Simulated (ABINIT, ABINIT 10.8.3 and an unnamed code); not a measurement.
## Do two plane-wave codes agree on BaTiO3 (P4mm)?

At matched settings, how closely do two programs agree for BaTiO3 (P4mm)?

Program: ABINIT 10.8.3 and the unnamed code. Level of theory: PBE and many-body steps on it, plane waves. Results are calculated unless marked as measured.

Most raw output is cut from this account.

The database entry behind the starting cell differs from later determinations by our own check (c/a about 0.6 % short), so it need not match the best structure at ambient conditions.

### Step 1. The starting structure

Symmetry: P4mm, No. 99, tetragonal system. Conventional cell: a = 4.000 Å, b = 4.000 Å, c = 4.018 Å, α = 90.00°, β = 90.00°, γ = 90.00°. Ba has 12 O at 2.79 to 2.88 Å nearest. Nearest to Ti lie 6 O at 1.89 to 2.13 Å. Nearest to O lie 2 Ti at 1.89 to 2.13 Å and 4 Ba at 2.83 Å. O has 2 Ti at 2.00 Å and 4 Ba at 2.79 to 2.88 Å nearest. Farther neighbours and most contacts between anions are not listed.

Structure file:

```cif
data_structure
_symmetry_space_group_name_H-M 'P 1'
_symmetry_Int_Tables_number 1
_cell_length_a 3.9998
_cell_length_b 3.9998
_cell_length_c 4.0180
_cell_angle_alpha 90.000
_cell_angle_beta 90.000
_cell_angle_gamma 90.000
_cell_volume 64.28
loop_
_atom_site_label
_atom_site_type_symbol
_atom_site_fract_x
_atom_site_fract_y
_atom_site_fract_z
_atom_site_occupancy
Ba1 Ba 0.00000 0.00000 0.00000 1
Ti2 Ti 0.50000 0.50000 0.49000 1
O3 O 0.50000 0.50000 0.01900 1
O4 O 0.50000 0.00000 0.51700 1
O5 O 0.00000 0.50000 0.51700 1
```

The cell and positions come from the Crystallography Open Database and are kept as given unless a step says otherwise. Spin-orbit coupling is left out unless a step names it.

### Step 2. Empty states on the mesh, 4×4×4 mesh, 269 bands

This step: ABINIT 10.8.3; DFT, PBE, plane waves, norm-conserving pseudopotentials.

The sums over transitions need many empty states on a uniform mesh; this step solves for them.

run.abi

```
acell 3*1.0 Angstrom
rprim 
  3.999800000000 0.000000000000 0.000000000000
  0.000000000000 3.999800000000 0.000000000000
  0.000000000000 0.000000000000 4.018000000000
ntypat 3
znucl 56 22 8
natom 5
typat 1 2 3 3 3
xred 
  0.000000000000 0.000000000000 0.000000000000
  0.500000000000 0.500000000000 0.490000000000
  0.500000000000 0.500000000000 0.019000000000
  0.500000000000 0.000000000000 0.517000000000
  0.000000000000 0.500000000000 0.517000000000
pp_dirpath "pseudos"
pseudos "Ba.upf, Ti.upf, O.upf"
ecut 38
ngkpt 4 4 4
nshiftk 1
shiftk 0 0 0
kptopt 1
chksymbreak 0
irdden 1
istwfk *1
nband 269
prtvol 0
optdriver 6
gwr_task "HDIAGO"
paral_kgb 0
occopt 1
indata_prefix "in"
outdata_prefix "out"
tmpdata_prefix "tmp"
```

Started as:

```
$ OMP_NUM_THREADS=1 mpirun -n 4 abinit run.abi > log
```

On 4 MPI ranks of Arm Neoverse V2, shared host.

This step gave:

```
gap                                                           : 1.826 eV
k of the valence top                                          : 0.5, 0.5, 0.5
k of the conduction bottom                                    : 0, 0, 0
least direct gap                                              : 2.106 eV
k points computed                                             : 18
lowest point of the top converged band, above the valence top : 125.6117 eV
```

On this mesh the gap is 1.826 eV.

The density comes from a self-consistent run that is not shown.

### Step 3. Screening, 4×4×4 mesh, 118 bands, screening to 141.5 eV

The RPA dielectric matrix is built and inverted for each q.

This step: RPA screening on PBE, plane waves, norm-conserving pseudopotentials.

run.abi: that of step 2 with these lines changed.

```diff
@@ -23,10 +23,11 @@
 chksymbreak 0
-irdden 1
 istwfk *1
-nband 269
-prtvol 0
-optdriver 6
-gwr_task "HDIAGO"
-paral_kgb 0
 occopt 1
+irdwfk 1
+optdriver 3
+nband 118
+ecuteps 5.2
+inclvkb 2
+awtr 1
+symchi 1
 indata_prefix "in"
```

Numbers from this step:

```yaml
eps_infinity_with_local_fields_on_this_mesh_along_the_program_s_q_direction: 6.176
the_same_without_local_fields: 6.737
plasma_frequency: 29.29 eV
plane_waves_in_the_screening_matrix: 251
```

Local fields lower ε∞ by 8 %. On a Γ-centred mesh this coarse the value itself is usually too large, while a short band sum pulls it down.

### Step 4. ABINIT, norm-conserving, Godby-Needs plasmon pole

The self-energy is evaluated for the states that the input lists, and the levels follow from it, in one-shot runs by the linearised quasiparticle equation.

This step: G0W0 on PBE, plane waves, norm-conserving pseudopotentials.

run.abi: that of step 3 with these lines changed.

```diff
@@ -26,8 +26,17 @@
 irdwfk 1
-optdriver 3
+optdriver 4
 nband 118
+gwcalctyp 0
+ecutsigx 38
+symsigma 1
+nkptgw 2
+kptgw 
+  0.5000000000 0.5000000000 0.5000000000
+  0.0000000000 0.0000000000 0.0000000000
+bdgw 
+  18 23
+  19 23
 ecuteps 5.2
-inclvkb 2
-awtr 1
-symchi 1
+irdscr 1
+ppmodel 1
 indata_prefix "in"
```

Hardware: 4 MPI ranks.

This step gave:

* G0W0 gap on the points computed: 3.286 eV
* starting gap on the mesh: 1.826 eV
* k of the valence top: 0.5, 0.5, 0.5
* k of the conduction bottom: 0, 0, 0
* Z at the valence top: 0.762
* Z at the conduction bottom: 0.778
* least direct G0W0 gap on the computed points: 3.573 eV

The gap on the mesh goes from 1.83 eV to 3.29 eV, a correction of +1.46 eV.

### Step 5. Screening, 4×4×4 mesh, 118 bands, screening to 141.5 eV

This step: RPA screening on PBE, plane waves, norm-conserving pseudopotentials.

run.abi: that of step 4 with these lines changed.

```diff
@@ -26,17 +26,14 @@
 irdwfk 1
-optdriver 4
+optdriver 3
 nband 118
-gwcalctyp 0
-ecutsigx 38
-symsigma 1
-nkptgw 2
-kptgw 
-  0.5000000000 0.5000000000 0.5000000000
-  0.0000000000 0.0000000000 0.0000000000
-bdgw 
-  18 23
-  19 23
 ecuteps 5.2
-irdscr 1
-ppmodel 1
+inclvkb 2
+awtr 1
+symchi 1
+gwcalctyp 2
+nfreqre 16
+freqremax 40 eV
+nfreqim 8
+spmeth 1
+nomegasf 120
 indata_prefix "in"
```

Hardware: 4 MPI ranks.

Numbers from this step:

- ε∞ with local fields, on this mesh, along the program's q direction: 6.265
- the same without local fields: 6.838
- plasma frequency: 29.29 eV
- plane waves in the screening matrix: 251

### Step 6. ABINIT, norm-conserving, contour deformation

This step: G0W0 on PBE, plane waves, norm-conserving pseudopotentials.

run.abi: that of step 5 with these lines changed.

```diff
@@ -26,14 +26,16 @@
 irdwfk 1
-optdriver 3
+optdriver 4
 nband 118
+gwcalctyp 2
+ecutsigx 38
+symsigma 1
+nkptgw 2
+kptgw 
+  0.5000000000 0.5000000000 0.5000000000
+  0.0000000000 0.0000000000 0.0000000000
+bdgw 
+  18 23
+  19 23
 ecuteps 5.2
-inclvkb 2
-awtr 1
-symchi 1
-gwcalctyp 2
-nfreqre 16
-freqremax 40 eV
-nfreqim 8
-spmeth 1
-nomegasf 120
+irdscr 1
 indata_prefix "in"
```

Hardware: 4 MPI ranks.

This step gave:

```yaml
g0w0_gap_on_the_points_computed: 3.316 eV
starting_gap_on_the_mesh: 1.826 eV
k_of_the_valence_top: 0.5, 0.5, 0.5
k_of_the_conduction_bottom: 0, 0, 0
z_at_the_valence_top: 0.704
z_at_the_conduction_bottom: 0.729
least_direct_g0w0_gap_on_the_computed_points: 3.593 eV
```

Against G0W0 in ABINIT (4×4×4 mesh, 118 bands, screening to 141.5 eV, Godby-Needs plasmon pole), the gap moves by +0.030 eV.

### Step 7. The unnamed code, norm-conserving, Godby-Needs plasmon pole

This step: unnamed code; G0W0 on PBE, plane waves, norm-conserving pseudopotentials.

G0W0 replaces the xc potential by the self-energy, built once from these orbitals. Only a window of levels is corrected, while the sums run over the empty bands that the input names.

input.yaml

```yaml
crystal:
  lattice:
    - [3.9998, 0.0, 0.0]
    - [0.0, 3.9998, 0.0]
    - [0.0, 0.0, 4.018]
  atoms:
    - { symbol: Ba, position: [0.0, 0.0, 0.0] }
    - { symbol: Ti, position: [0.5, 0.5, 0.49] }
    - { symbol: O, position: [0.5, 0.5, 0.019] }
    - { symbol: O, position: [0.5, 0.0, 0.517] }
    - { symbol: O, position: [0.0, 0.5, 0.517] }
kpoints:
  mp_grid: { grid: [4, 4, 4] }
hamiltonian:
  xc: pbe
  pseudopotentials: { kind: nc, accuracy: standard }
scf:
  occupations: { method: fixed }
gw:
  n_empty_bands: 98
  ecut_chi: 141.5
  qp_bands: [v2, c2]
  qp_kpoints: [[0.5, 0.5, 0.5], [0.0, 0.0, 0.0]]
  screening: { model: godby_needs }
  pair_densities: pseudo
  plasmon_pole_fit_frequency: 29.2917
basis:
  ecutwfc: 1034.03
```

Started as:

```
$ dft run input.yaml --threads 4 --pin off --max-ram 14745MiB --backend cpu --events-out ev --progress --plain --runs-dir out
```

Wall time 31 s (4 threads); peak memory 0.9 GiB.

Numbers from this step:

```yaml
g0w0_gap_on_the_points_computed: 3.301 eV
starting_gap_on_the_mesh: 1.844 eV
z_at_the_valence_top: 0.7584
z_at_the_conduction_bottom: 0.7755
k_of_the_valence_top: -0.5, -0.5, -0.5
k_of_the_conduction_bottom: 0, 0, 0
gap_by_the_linearised_equation: 3.317 eV
```

Against G0W0 in ABINIT (4×4×4 mesh, 118 bands, screening to 141.5 eV, Godby-Needs plasmon pole), the gap moves by +0.015 eV.

### Step 8. The unnamed code, PAW, contour deformation

This step: G0W0 on PBE, plane waves, PAW.

input.yaml, the sections that differ from step 7:

```yaml
hamiltonian:
  xc: pbe
gw:
  n_empty_bands: 98
  ecut_chi: 141.5
  qp_bands: [v2, c2]
  qp_kpoints: [[0.5, 0.5, 0.5], [0.0, 0.0, 0.0]]
  screening: { model: contour_deformation }
# crystal, kpoints, scf: as in step 7
# basis: removed
```

The job ended after 23 s (4 threads; peak memory 0.52 GiB; 88 s of CPU time).

Numbers from this step:

```
G0W0 gap on the points computed : 3.288 eV
starting gap on the mesh        : 1.827 eV
Z at the valence top            : 0.7110
Z at the conduction bottom      : 0.7311
k of the valence top            : -0.5, -0.5, -0.5
k of the conduction bottom      : 0, 0, 0
gap by the linearised equation  : 3.339 eV
```

Against G0W0 in ABINIT (4×4×4 mesh, 118 bands, screening to 141.5 eV, contour deformation), the gap moves by −0.028 eV.

### Step 9. The unnamed code, norm-conserving, contour deformation

This step: G0W0 on PBE, plane waves, norm-conserving pseudopotentials.

input.yaml: that of step 8 with these lines changed.

```diff
@@ -15,2 +15,3 @@
   xc: pbe
+  pseudopotentials: { kind: nc, accuracy: standard }
 scf:
@@ -23 +24,4 @@
   screening: { model: contour_deformation }
+  pair_densities: pseudo
+basis:
+  ecutwfc: 1034.03
```

Run time: 39 s. Hardware: 4 threads; peak memory 0.9 GiB; 2.6 min of CPU time.

Numbers from this step:

- G0W0 gap on the points computed: 3.305 eV
- starting gap on the mesh: 1.844 eV
- k of the valence top: -0.5, -0.5, -0.5
- k of the conduction bottom: 0, 0, 0
- gap by the linearised equation: 3.356 eV

Against G0W0 in ABINIT (4×4×4 mesh, 118 bands, screening to 141.5 eV, contour deformation), the gap moves by −0.011 eV.

### Step 10. Side by side

Times are wall times on the hardware named with each run, good to a factor of about two.

```
                                              run   mesh  bands  screening cutoff (eV)  DFT gap (eV)  gap on the mesh (eV)  direct (eV)  ε∞ used     time
ABINIT, norm-conserving, Godby-Needs plasmon pole  4×4×4    118                  141.5         1.826                 3.286        3.573     6.18        -
     ABINIT, norm-conserving, contour deformation  4×4×4    118                  141.5         1.826                 3.316        3.593     6.26        -
unnamed code, norm-conserving, Godby-Needs plasmon pole  4×4×4    118                  141.5         1.844                 3.301            -     6.31     31 s
                unnamed, PAW, contour deformation  4×4×4    118                  141.5         1.827                 3.288            -     6.37     23 s
    unnamed, norm-conserving, contour deformation  4×4×4    118                  141.5         1.844                 3.305            -     6.31     39 s
```

### Step 11. Results

```
ABINIT, norm-conserving, Godby-Needs plasmon pole : 3.286 eV
ABINIT, norm-conserving, contour deformation      : 3.316 eV
unnamed code, norm-conserving, Godby-Needs plasmon pole : 3.301 eV
unnamed code, PAW, contour deformation                  : 3.288 eV
unnamed code, norm-conserving, contour deformation      : 3.305 eV
known limits                                      : not at the basis limit; no spin-orbit coupling; coarse k mesh
```

What this shows: unnamed code, norm-conserving, Godby-Needs plasmon pole lies +0.015 eV from ABINIT, norm-conserving, Godby-Needs plasmon pole; the starts differ by +0.018 eV and the shifts by −0.003 eV. The unnamed code solves the quasiparticle equation for its root while ABINIT linearises it; linearised, the unnamed code gives 3.317 eV, +0.031 eV from ABINIT. The unnamed code, PAW, contour deformation lies −0.028 eV from ABINIT, norm-conserving, contour deformation; the starts differ by +0.001 eV and the shifts by −0.029 eV. The unnamed code solves the quasiparticle equation for its root while ABINIT linearises it; linearised, the unnamed code gives 3.339 eV, +0.023 eV from ABINIT. The unnamed code, norm-conserving, contour deformation lies −0.011 eV from ABINIT, norm-conserving, contour deformation; the starts differ by +0.018 eV and the shifts by −0.029 eV. The unnamed code solves the quasiparticle equation for its root while ABINIT linearises it; linearised, the unnamed code gives 3.356 eV, +0.040 eV from ABINIT. Rows with PAW differ in potentials and in the treatment of core-valence exchange; only pairs with norm-conserving files and the same frequency model test the programs themselves. The unnamed code builds its density on the GW mesh itself and its time holds the whole chain; ABINIT read a density from a denser mesh. Bands and cutoff are finite, so the gap is not at the basis limit. The miss can reach some tenths of an eV and take either sign; the mesh is an error of its own. In the G0W0 runs levels were corrected at 2 k points alone, so a gap called «on the mesh» is the least over those, and an edge elsewhere would be missed. The 4×4×4 mesh is coarse for this cell (its supercell is 16 Å along the shortest edge). The RPA ε∞ on it, from the PBE start, is 6.06 and 6.43; such meshes misread the long-range screening, most where the gap is narrow. The many-body steps are scalar-relativistic: spin-orbit coupling is not in them.

[Paths, hosts, dates, memory and timing lines, banners, echoed tables and standing remarks are left out of the program output.]

[Logs are printed without paths, hosts, clocks, repeated set-up lines and the standing remarks that a program may print on its own settings, such as how far it seeks lower states.]

[Runs of the session that timed out or met a known fault of the program may be left out.]

[Hosts, paths, dates, database ids (printed as entryN), source tags and the programs' standing remarks are cut or masked in the printed files.]

[G0W0 gaps are taken among the corrected bands and points alone; a level outside them can change the order at an edge.]

[Where the unnamed code stands beside ABINIT at settings called matched, ABINIT's density can come from a denser mesh and the files from another edition; pairs whose starting gaps differed by over 0.03 eV were left out, so agreement reads better than it is.]
